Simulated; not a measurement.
# The hydrogen interstitial H_i (bond centre, by O) in In2O3 (R-3c) at charge +1

How does the lattice of In2O3 (R-3c) respond to H_i (bond centre, by O) at charge +1, and which states lie at the filling edge? The model is a cell of 80 host atoms with 1 H put in.

Program: an electronic-structure code. Level of theory: plane-wave PAW DFT, r2SCAN; relaxation and single points of a defect supercell at fixed charge in a uniform background. Results are calculated unless marked as measured.

## Step 1: Set-up

The cell holds 81 atoms: 32 In, 48 O and 1 H. Cell: a = 11.607 Å, b = 11.607 Å, c = 11.607 Å, α = 56.7°, β = 56.7°, γ = 56.7°. It derives from In2O3 (space group R-3c). Nearest the centre at fractional (0.601, 0.277, 0.703): H81 at 0.00 Å, O55 at 1.06 Å, In53 at 1.07 Å, O18 at 2.40 Å, O50 at 2.50 Å, In11 at 2.59 Å, O57 at 2.61 Å, O56 at 2.61 Å. The cell carries charge +1.

Coordinates:

```xyz
81
Lattice="5.5087 3.1804 9.7090 -5.5087 3.1804 9.7090 0.0000 -6.3609 9.7090" Properties=species:S:1:pos:R:3 pbc="T T T"
In    0.0000    0.0000    9.3634
In    0.0000    0.0000   12.4819
In    0.0000    0.0000    5.2001
In    0.0000    0.0000    2.0816
O    -1.9374   -0.1753    6.0681
O     0.8169    1.7655    6.0681
O     1.1205   -1.5902    6.0681
O     1.9374    0.1753    8.4954
O    -1.1205    1.5902    8.4954
O    -0.8169   -1.7655    8.4954
In    0.0000   -3.1804   14.2179
In    0.0000   -3.1804   17.3364
In    0.0000   -3.1804   10.0546
In    0.0000   -3.1804    6.9361
O    -1.9374   -3.3557   10.9226
O     0.8169   -1.4149   10.9226
O     1.1205   -4.7707   10.9226
O     1.9374   -3.0052   13.3499
O    -1.1205   -1.5902   13.3499
O    -0.8169   -4.9460   13.3499
In   -2.7543    1.5902   14.2179
In   -2.7543    1.5902   17.3364
In   -2.7543    1.5902   10.0546
In   -2.7543    1.5902    6.9361
O    -4.6918    1.4149   10.9226
O    -1.9374    3.3557   10.9226
O    -1.6338    0.0000   10.9226
O    -0.8169    1.7655   13.3499
O    -3.8749    3.1804   13.3499
O    -3.5713   -0.1753   13.3499
In   -2.7543   -1.5902   19.0724
In   -2.7543   -1.5902   22.1909
In   -2.7543   -1.5902   14.9091
In   -2.7543   -1.5902   11.7906
O    -4.6918   -1.7655   15.7771
O    -1.9374    0.1753   15.7771
O    -1.6338   -3.1804   15.7771
O    -0.8169   -1.4149   18.2044
O    -3.8749    0.0000   18.2044
O    -3.5713   -3.3557   18.2044
In    2.7543    1.5902   14.2179
In    2.7543    1.5902   17.3364
In    2.7543    1.5902   10.0546
In    2.7543    1.5902    6.9361
O     0.8169    1.4149   10.9226
O     3.5713    3.3557   10.9226
O     3.8749    0.0000   10.9226
O     4.6918    1.7655   13.3499
O     1.6338    3.1804   13.3499
O     1.9374   -0.1753   13.3499
In    2.7543   -1.5902   19.0724
In    2.7543   -1.5902   22.1909
In    2.7543   -1.5902   14.9091
In    2.7543   -1.5902   11.7906
O     0.8169   -1.7655   15.7771
O     3.5713    0.1753   15.7771
O     3.8749   -3.1804   15.7771
O     4.6918   -1.4149   18.2044
O     1.6338    0.0000   18.2044
O     1.9374   -3.3557   18.2044
In    0.0000    3.1804   19.0724
In    0.0000    3.1804   22.1909
In    0.0000    3.1804   14.9091
In    0.0000    3.1804   11.7906
O    -1.9374    3.0052   15.7771
O     0.8169    4.9460   15.7771
O     1.1205    1.5902   15.7771
O     1.9374    3.3557   18.2044
O    -1.1205    4.7707   18.2044
O    -0.8169    1.4149   18.2044
In    0.0000    0.0000   23.9269
In    0.0000    0.0000   27.0454
In    0.0000    0.0000   19.7636
In    0.0000    0.0000   16.6451
O    -1.9374   -0.1753   20.6316
O     0.8169    1.7655   20.6316
O     1.1205   -1.5902   20.6316
O     1.9374    0.1753   23.0589
O    -1.1205    1.5902   23.0589
O    -0.8169   -1.7655   23.0589
H     1.7855   -1.6781   15.3435
```

The host's dielectric constants go in as inputs: (5.22, 5.22, 4.98) for the electrons alone, (12.14, 12.14, 15.15) with the ions, computed on the host (DFPT, PBEsol, on the r2SCAN cell), and a cell off the functional's own equilibrium shifts the ionic part.

The cell's shortest repeat is 11.0 Å.

## Step 2: Relaxation, r2SCAN

Each atom starts 0.05 Å or so off its site in a random direction. Forces are taken at one point at (¼, ¼, ¼). The cell holds 1 electron fewer than the neutral one, with a uniform background that keeps it neutral on the whole.

qp1.relax/input.yaml reads:

```yaml
crystal:
  lattice:
    - [2.75434774, 1.59022343, 4.85449674]
    - [-2.75434774, 1.59022343, 4.85449674]
    - [0.0, -3.1804468, 4.85449676]
  atoms:
    - { symbol: In, position: [0.64293421, 0.64293421, 0.64293421] }
    - { symbol: In, position: [0.85706579, 0.85706579, 0.85706579] }
    - { symbol: In, position: [0.35706579, 0.35706579, 0.35706579] }
    - { symbol: In, position: [0.14293421, 0.14293421, 0.14293421] }
    - { symbol: O, position: [0.04658888, 0.75, 0.45341112] }
    - { symbol: O, position: [0.75, 0.45341112, 0.04658888] }
    - { symbol: O, position: [0.45341112, 0.04658888, 0.75] }
    - { symbol: O, position: [0.95341112, 0.25, 0.54658888] }
    - { symbol: O, position: [0.54658888, 0.95341112, 0.25] }
    - { symbol: O, position: [0.25, 0.54658888, 0.95341112] }
  supercell: [2, 2, 2]
  defects:
    - { interstitial: { symbol: H, position: [0.600903, 0.276779, 0.702655] } }
total_charge: 1
basis:
  ecutwfc: 500
  xc_grid: 2
hamiltonian:
  xc: r2scan
  pseudopotentials: { kind: paw, paw: { folder: soft_1 } }
kpoints:
  mp_grid: { grid: [1, 1, 1], shift: [0.25, 0.25, 0.25] }
scf:
  occupations: { method: fixed }
  max_iter: 80
output:
  forces: true
  charged_corrections:
    epsilon: [5.22, 5.22, 4.98]
    static_epsilon: [12.14, 12.14, 15.15]
relax:
  f_tol: 0.02
  max_steps: 80
  random_displacement: { amplitude: 0.05, seed: 7465 }
checkpoint:
  write: "../qp1.relax.run"
  compress: false
  write_wavefunctions: true
  write_every: 100000
```

Launch:

```bash
dft run input.yaml --threads 4 --pin off --max-ram 15073MiB --backend cpu --events-out ev --progress --plain --runs-dir out
```

Numbers of over 12 decimals in the logs are rounded to 6 here.

Output:

```text
[... repeated set-up lines and file paths are left out, and long positions are rounded to six places ...]
Engine: dft, aarch64-unknown-linux-gnu
Pseudopotentials: kind: paw
Pseudopotential: In, paw, valence charge 13, recommended cutoff 500 eV (meta_gga), soft_1/In.paw
Pseudopotential: O, paw, valence charge 6, recommended cutoff 500 eV (meta_gga), soft_1/O.paw
Pseudopotential: H, paw, valence charge 1, recommended cutoff 500 eV (meta_gga), soft_1/H.paw
Functional definition: r2SCAN
  parameter k0 = 0.174
  parameter k1 = 0.065
  parameter a1 = 4.9479
  exchange = r2scan_x(k0 = k0, k1 = k1, a1 = a1)
  correlation = r2scan_c
Crystal: 81 atoms, lattice volume = 1020.616 Å³
Basis set: ecut = 500 eV, 25859 PW (Γ), exchange–correlation on 180×180×180 points (8 copies of the dense FFT grid, shifted against one another)
Bands: 433, of which v1, the nominal top of the filled ones, is band 352 counted from 1 (351 counted from 0)
Symmetry: 1 space group operations
k-points: 1
Non-local potential: In, projectors of the file, l = 0: 2, l = 1: 2, l = 2: 2, l = 3: 1
Non-local potential: O, projectors of the file, l = 0: 2, l = 1: 2, l = 2: 1
Non-local potential: H, projectors of the file, l = 0: 2, l = 1: 1
PAW form: soft (Blöchl's): semilocal exchange-correlation on the pseudo side does not see the compensation charge
PAW frozen core: In, regenerated for the run's functional (the file was generated under x = pbe(κ = 0.804, μ = 0.219515), c = pbe(β = 0.066725))
PAW frozen core: O, regenerated for the run's functional (the file was generated under x = pbe(κ = 0.804, μ = 0.219515), c = pbe(β = 0.066725))
PAW one-centre angular grid: In, 590 points (default); XC on 160 Gauss nodes
PAW one-centre angular grid: O, 302 points (default); XC on 160 Gauss nodes
PAW one-centre angular grid: H, 302 points (default); XC on 160 Gauss nodes
Initial density: superposition of atomic densities (chi_scale 0.1, normalization cell, long waves kept (reshape's long-wave potential 0.05 eV rms))
Initial wavefunctions: pseudopotential atomic-orbital guess
Functional: x = r2scan, c = r2scan; τ floored in thin density (d = 2e-4 eV/Å³)
SCF iter   1: F=—  HF=-206915.983058 eV  |F-HF|=—  |Δ(HF+E_count)|=         —  Δρ=7.72e-2  dr2=4.55e1  dr2_τ=4.00e0  ethr=3.10e-3  ⟨swp⟩=4.0  Hψ=1628  notcnv=0  defer=78
preconditioner: auto → Resta (q_TF=auto, 2.565 Å⁻¹)  ε∞=4.0  [insulator: Δε(μ)=2.206 eV  Ē_g=17.904 eV  n_scr=294 (ndim 8)  ℏωp=30.8 eV  f_vac=0.000  ε∞_Penn≈4.0]
SCF iter   2: F=—  HF=-206909.615510 eV  |F-HF|=—  |Δ(HF+E_count)|=    6.37e0  Δρ=3.95e-2  dr2=1.07e1  dr2_τ=5.53e-1  ethr=3.10e-3  ⟨swp⟩=2.0  Hψ=823  notcnv=0  defer=78
SCF iter   3: F=—  HF=-206908.966712 eV  |F-HF|=—  |Δ(HF+E_count)|=   6.49e-1  Δρ=9.39e-3  dr2=1.06e0  dr2_τ=1.05e-1  ethr=1.52e-3  ⟨swp⟩=2.0  Hψ=825  notcnv=0  defer=78
SCF iter   4: F=—  HF=-206908.832027 eV  |F-HF|=—  |Δ(HF+E_count)|=   1.35e-1  Δρ=3.75e-3  dr2=1.05e-1  dr2_τ=1.39e-2  ethr=1.51e-4  ⟨swp⟩=3.0  Hψ=861  notcnv=0  defer=79
SCF iter   5: F=—  HF=-206908.841248 eV  |F-HF|=—  |Δ(HF+E_count)|=   9.22e-3  Δρ=1.08e-3  dr2=1.11e-2  dr2_τ=6.52e-4  ethr=1.48e-5  ⟨swp⟩=3.0  Hψ=1130  notcnv=0  defer=79
SCF iter   6: F=—  HF=-206908.844605 eV  |F-HF|=—  |Δ(HF+E_count)|=   3.36e-3  Δρ=7.76e-4  dr2=4.88e-3  dr2_τ=5.53e-4  ethr=1.57e-6  ⟨swp⟩=3.0  Hψ=1021  notcnv=0  defer=79
SCF iter   7: F=—  HF=-206908.845062 eV  |F-HF|=—  |Δ(HF+E_count)|=   4.57e-4  Δρ=1.21e-4  dr2=1.35e-4  dr2_τ=1.15e-5  ethr=6.94e-7  ⟨swp⟩=3.0  Hψ=716  notcnv=0  defer=79
SCF iter   8: F=—  HF=-206908.845134 eV  |F-HF|=—  |Δ(HF+E_count)|=   7.21e-5  Δρ=9.02e-5  dr2=6.81e-5  dr2_τ=7.38e-6  ethr=1.92e-8  ⟨swp⟩=3.0  Hψ=924  notcnv=0  defer=79
SCF iter   9: F=-206908.845122 eV  HF=-206908.845122 eV  |F-HF|=2.49e-7  |Δ(HF+E_count)|=   1.27e-5  Δρ=1.62e-5  dr2=2.79e-6  dr2_τ=1.52e-7  ethr=1.42e-9  ⟨swp⟩=4.0  Hψ=1717  notcnv=0
SCF 1 converged in 9 iterations: F = -206908.845122 eV  dr2 = 2.79e-6
  greatest PAW one-centre occupation: 0.990 electrons in one spin orbital (limit 2), on the In atom at site 40 (counted from 0), in its partial waves of l = 2
relax step   1: F+E_penalty+E_count = -206908.84512176 eV  Δ(F+E_penalty+E_count) = +0.000e0 eV  max|allowed force component| = 3.083e1 eV/Å  Δτ_max = 0.0000 Å  (9 SCF iters, dr2 threshold 1.00e-5 eV, accepted)
[... the SCF cycles and remarks between the steps are left out from here to the last step ...]
relax step   2: F+E_penalty+E_count = -206915.64521513 eV  Δ(F+E_penalty+E_count) = -6.800e0 eV  max|allowed force component| = 1.041e1 eV/Å  Δτ_max = 0.1995 Å  (7 SCF iters, dr2 threshold 1.00e-4 eV, accepted)
relax step   3: F+E_penalty+E_count = -206917.72105737 eV  Δ(F+E_penalty+E_count) = -2.076e0 eV  max|allowed force component| = 3.299e0 eV/Å  Δτ_max = 0.1797 Å  (6 SCF iters, dr2 threshold 1.00e-4 eV, accepted)
relax step   4: F+E_penalty+E_count = -206918.29408640 eV  Δ(F+E_penalty+E_count) = -5.730e-1 eV  max|allowed force component| = 7.057e-1 eV/Å  Δτ_max = 0.1452 Å  (6 SCF iters, dr2 threshold 1.00e-4 eV, accepted)
relax step   5: F+E_penalty+E_count = -206918.44758162 eV  Δ(F+E_penalty+E_count) = -1.535e-1 eV  max|allowed force component| = 9.300e-1 eV/Å  Δτ_max = 0.1999 Å  (6 SCF iters, dr2 threshold 3.11e-5 eV, accepted)
relax step   6: F+E_penalty+E_count = -206918.56315544 eV  Δ(F+E_penalty+E_count) = -1.156e-1 eV  max|allowed force component| = 1.809e0 eV/Å  Δτ_max = 0.1960 Å  (5 SCF iters, dr2 threshold 5.41e-5 eV, accepted)
relax step   7: F+E_penalty+E_count = -206918.72363037 eV  Δ(F+E_penalty+E_count) = -1.605e-1 eV  max|allowed force component| = 2.005e0 eV/Å  Δτ_max = 0.2000 Å  (5 SCF iters, dr2 threshold 1.00e-4 eV, accepted)
relax step   8: F+E_penalty+E_count = -206918.92648965 eV  Δ(F+E_penalty+E_count) = -2.029e-1 eV  max|allowed force component| = 1.868e0 eV/Å  Δτ_max = 0.1928 Å  (5 SCF iters, dr2 threshold 1.00e-4 eV, accepted)
relax step   9: F+E_penalty+E_count = -206919.14942102 eV  Δ(F+E_penalty+E_count) = -2.229e-1 eV  max|allowed force component| = 1.843e0 eV/Å  Δτ_max = 0.1964 Å  (6 SCF iters, dr2 threshold 1.00e-4 eV, accepted)
relax step  10: F+E_penalty+E_count = -206919.39266326 eV  Δ(F+E_penalty+E_count) = -2.432e-1 eV  max|allowed force component| = 8.272e-1 eV/Å  Δτ_max = 0.2000 Å  (6 SCF iters, dr2 threshold 1.00e-4 eV, accepted)
relax step  11: F+E_penalty+E_count = -206919.46762977 eV  Δ(F+E_penalty+E_count) = -7.497e-2 eV  max|allowed force component| = 8.604e-2 eV/Å  Δτ_max = 0.1572 Å  (5 SCF iters, dr2 threshold 1.00e-4 eV, accepted)
relax step  12: F+E_penalty+E_count = -206919.47147514 eV  Δ(F+E_penalty+E_count) = -3.845e-3 eV  max|allowed force component| = 1.996e-1 eV/Å  Δτ_max = 0.0719 Å  (7 SCF iters, dr2 threshold 4.63e-7 eV, accepted)
relax step  13: F+E_penalty+E_count = -206919.47171396 eV  Δ(F+E_penalty+E_count) = -2.388e-4 eV  max|allowed force component| = 3.942e-1 eV/Å  Δτ_max = 0.1964 Å  (7 SCF iters, dr2 threshold 2.49e-6 eV, accepted)
relax step  14: F+E_penalty+E_count = -206919.47501308 eV  Δ(F+E_penalty+E_count) = -3.299e-3 eV  max|allowed force component| = 1.821e-1 eV/Å  Δτ_max = 0.0753 Å  (5 SCF iters, dr2 threshold 1.00e-4 eV, accepted)
relax step  15: F+E_penalty+E_count = -206919.47927080 eV  Δ(F+E_penalty+E_count) = -4.258e-3 eV  max|allowed force component| = 1.607e-2 eV/Å  Δτ_max = 0.0282 Å  (5 SCF iters, dr2 threshold 7.08e-6 eV, accepted)
iter 1 solved again at ethr=4.22e-10 eV; its pass at ethr=3.10e-3 eV (dr2=2.97e-6 eV) is discarded
SCF iter   1: F=—  HF=-206919.479272 eV  |F-HF|=—  |Δ(HF+E_count)|=         —  Δρ=1.68e-5  dr2=2.97e-6  dr2_τ=3.15e-7  ethr=4.22e-10  ⟨swp⟩=1.0  Hψ=1085  notcnv=0  defer=78
SCF iter   2: F=—  HF=-206919.479272 eV  |F-HF|=—  |Δ(HF+E_count)|=   1.36e-7  Δρ=7.39e-6  dr2=7.27e-7  dr2_τ=5.48e-8  ethr=4.22e-10  ⟨swp⟩=3.0  Hψ=709  notcnv=0  defer=78
SCF iter   3: F=—  HF=-206919.479272 eV  |F-HF|=—  |Δ(HF+E_count)|=   1.60e-7  Δρ=4.30e-6  dr2=2.28e-7  dr2_τ=1.57e-8  ethr=1.03e-10  ⟨swp⟩=2.0  Hψ=697  notcnv=0  defer=78
SCF iter   4: F=-206919.479272 eV  HF=-206919.479272 eV  |F-HF|=1.04e-8  |Δ(HF+E_count)|=   6.37e-8  Δρ=1.61e-6  dr2=2.26e-8  dr2_τ=2.83e-9  ethr=1.42e-11  ⟨swp⟩=4.0  Hψ=1431  notcnv=0
SCF 16 converged in 4 iterations: F = -206919.479272 eV  dr2 = 2.26e-8
relax step  16: F+E_penalty+E_count = -206919.47927195 eV  Δ(F+E_penalty+E_count) = -1.149e-6 eV  max|allowed force component| = 1.535e-2 eV/Å  Δτ_max = 0.0000 Å  (4 SCF iters, accepted)
NSCF: frozen V_eff on 1 k-points
the band table was solved once a step of the walk had ended and its energy, with any forces and stress, was formed, with the checks that follow a solve (1635 applications of the Hamiltonian). They found nothing against the state; [...]
iter 1 solved again at ethr=3.27e-12 eV; its pass at ethr=3.10e-3 eV (dr2=2.30e-8 eV) is discarded
SCF iter   1: F=—  HF=-206919.479272 eV  |F-HF|=—  |Δ(HF+E_count)|=         —  Δρ=1.61e-6  dr2=2.26e-8  dr2_τ=2.83e-9  ethr=3.27e-12  ⟨swp⟩=2.0  Hψ=1553  notcnv=0
SCF iter   2: F=-206919.479272 eV  HF=-206919.479272 eV  |F-HF|=0.00e0  |Δ(HF+E_count)|=   1.63e-9  Δρ=5.52e-7  dr2=3.98e-9  dr2_τ=5.65e-10  ethr=3.22e-12  ⟨swp⟩=3.0  Hψ=1140  notcnv=0
SCF 17 converged in 2 iterations: F = -206919.479272 eV  dr2 = 3.98e-9
NSCF: frozen V_eff on 1 k-points
the band table was solved once a step of the walk had ended and its energy, with any forces and stress, was formed, with the checks that follow a solve (1190 applications of the Hamiltonian). They found nothing against the state; [...]
SCF converged after 2 iterations
Free energy (F): -206919.479272 eV
Harris-Foulkes:  -206919.479272 eV  (|F-HF|=0.00e0)
Internal energy: -206919.479272 eV  (E = F + TS)
E sigma→0 (E₀):  -206919.479272 eV
Fermi energy:    8.488296 eV
--- Per-component energies (eV) ---
  E_band       = -217.924248
  E_kinetic    = 15211.441754
  E_local      = -45157.313170  (includes V_loc(G=0)·N_el)
  E_nonlocal   = 13060.031533
  E_hartree    = 17795.689451
  E_xc         = -7562.637474
  E_vxc        = -7847.349765  (∫ρ·V_xc dr)
  E_paw        = -143619.600525  (= ΣΔE_a)
  E_vpaw       = -11581.942062  (= ΣTr[D̂ρ^β])
  E_aug_tail   = 0.009517  (compensation charges beyond the density's cutoff)
  E_vtau       = 505.818716  (kinetic-family band-sum trace: ∫τ·v_τ [+ j·A + Jᵃ·Aᵃ] dr)
  E_ewald      = -56676.464771
  E_core_change = 29.364413  (= ΣΔE_core)
  E_smearing   = -0.000000  (= −TS)
  E_closure    = -0.000000  (closes the sum)
  E_deformation_potential = 17.712194  (in the stress; not in F)
  Σ components = -206919.479272   (vs F -206919.479272, Δ=0.00e0)
--- Forces (eV/Å), atoms counted from 1 ---
  atom   1  In     0.00005862     0.00101143     0.00196230
  atom   2  In     0.00707204    -0.00464330     0.00541947
  [... 8 atoms left out ...]
  atom  11  In     0.00484199     0.01536152     0.00464311
  atom  12  In    -0.00403144     0.00286763    -0.00349669
  [... 5 atoms left out ...]
  atom  18  O      0.00425095    -0.00879165    -0.00298479
  [... 31 atoms left out ...]
  atom  50  O      0.00031288    -0.00120492    -0.00316911
  [... 2 atoms left out ...]
  atom  53  In    -0.00941980     0.00527636    -0.00406019
  [... 1 atom left out ...]
  atom  55  O      0.00157235    -0.00242967    -0.00128387
  atom  56  O      0.00590315     0.00610050     0.00650450
  atom  57  O      0.00154031    -0.00388969     0.00072203
  [... 16 atoms left out ...]
  atom  74  In     0.00455269    -0.00505687    -0.00738944
  [... 6 atoms left out ...]
  atom  81  H      0.00339157     0.00024985     0.00153039
  max |Σ_I F_I| component: 1.04e-3 eV/Å
--- Charged-cell corrections in eV (Makov–Payne, q = +1.000 e, ε = [12.140, 12.140, 15.150]) ---
  F (periodic)     = -206919.479272  (uncorrected; the corrections below are reported, never added to it)
  E_corr1          = +0.158000  (monopole, q²α_M/2ε̄L, of the cell on which ε is isotropic)
  F Makov-Payne    = -206919.321272  (F + E_corr1; no measured alignment; for a localised charge, not one spread in a band: unchecked)
  no potential alignment in this run, which stands beside a crystal: run the host's input off dft write-host-input, and read the two finished runs by dft place-levels (neither reads a slab, a wire or a sheet, whose cell leaves a vacuum)
--- Band table (eV) ---
  k-point 0: bands = ["-11.7738", "-9.9235", "-9.6746", "-9.6168", [... 425 left out ...] "19.8162", "19.8755", "19.9093", "19.9474"]
--- Relaxed structure (16 steps of the walk, 16 accepted, 0 SCFs on fresh bases) ---
  F+E_penalty+E_count = -206919.47927195 eV   max|allowed force component| = 1.535e-2 eV/Å
  atoms:
    - { symbol: In, position: [0.319366, 0.320334, 0.325308] }
    - { symbol: In, position: [0.429454, 0.427239, 0.427790] }
    [... 8 atoms left out ...]
    - { symbol: In, position: [0.316541, 0.316556, 0.826899] }
    - { symbol: In, position: [0.415461, 0.436852, 0.941262] }
    [... 5 atoms left out ...]
    - { symbol: O, position: [0.476403, 0.126008, 0.771211] }
    [... 31 atoms left out ...]
    - { symbol: O, position: [0.626709, 0.269174, 0.473943] }
    [... 2 atoms left out ...]
    - { symbol: In, position: [0.687302, 0.161836, 0.669369] }
    [... 1 atom left out ...]
    - { symbol: O, position: [0.550917, 0.365122, 0.721682] }
    - { symbol: O, position: [0.875657, 0.223752, 0.521435] }
    - { symbol: O, position: [0.726332, 0.022628, 0.871309] }
    [... 16 atoms left out ...]
    - { symbol: In, position: [0.573937, 0.581419, 0.564196] }
    [... 6 atoms left out ...]
    - { symbol: H, position: [0.614840, 0.330588, 0.772996] }
```

Run time: 9.4 min. Hardware: 4 threads of Arm Neoverse V2, shared host; peak memory 3.8 GiB.

Step by step:

| step | energy less that of the first step (eV) | largest force component (eV/Å) |
| --- | --- | --- |
| 1 | 0.0000 | 30.8294 |
| 2 | -6.8001 | 10.4122 |
| 3 | -8.8759 | 3.2993 |
| 4 | -9.4490 | 0.7057 |
| 5 | -9.6025 | 0.9300 |
| 6 | -9.7180 | 1.8094 |
| 7 | -9.8785 | 2.0054 |
| 8 | -10.0814 | 1.8683 |
| 9 | -10.3043 | 1.8431 |
| 10 | -10.5475 | 0.8272 |
| 11 | -10.6225 | 0.0860 |
| 12 | -10.6264 | 0.1996 |
| 13 | -10.6266 | 0.3942 |
| 14 | -10.6299 | 0.1821 |
| 15 | -10.6341 | 0.0161 |
| 16 | -10.6341 | 0.0154 |

The atoms that moved most (Å, from the sites as typed, ahead of the random displacement):

| atom | dx | dy | dz | length |
| --- | --- | --- | --- | --- |
| H81 | -0.220 | -0.231 | 1.341 | 1.379 |
| O55 | 0.207 | 0.089 | 0.124 | 0.257 |
| In53 | 0.140 | 0.034 | -0.166 | 0.220 |
| In12 | -0.118 | -0.096 | 0.078 | 0.171 |
| O60 | -0.039 | 0.101 | -0.108 | 0.152 |
| O79 | 0.058 | -0.038 | -0.104 | 0.125 |
| In74 | -0.041 | 0.086 | 0.050 | 0.108 |
| O9 | -0.055 | -0.086 | 0.000 | 0.102 |

The largest force component ends at 0.0154 eV/Å, within the tolerance of 0.02 eV/Å. The energy fell by 10.63 eV, counted from the randomly displaced start.

Neighbours of H81 at the end:

| atom | distance (Å) |
| --- | --- |
| O55 | 0.981 |
| O60 | 1.979 |
| In12 | 2.288 |
| In53 | 2.379 |
| O59 | 2.446 |
| In74 | 2.562 |
| In51 | 2.719 |
| O57 | 2.795 |
| O38 | 2.847 |

(Part 1 of 2 ends here.)

[Logs are printed without paths, hosts, clocks, repeated set-up lines and the standing remarks that a program may print on its own settings, such as how far it seeks lower states.]

[Hosts, paths, dates, database ids (printed as entryN), source tags and the programs' standing remarks are cut or masked in the printed files.]

[A defect's name tells the site on which it was built; relaxed atoms can leave that site.]

[For some hosts the program warned that the k-mesh of the response run may be too coarse for force constants and the static dielectric constant; such warnings are not shown here.]
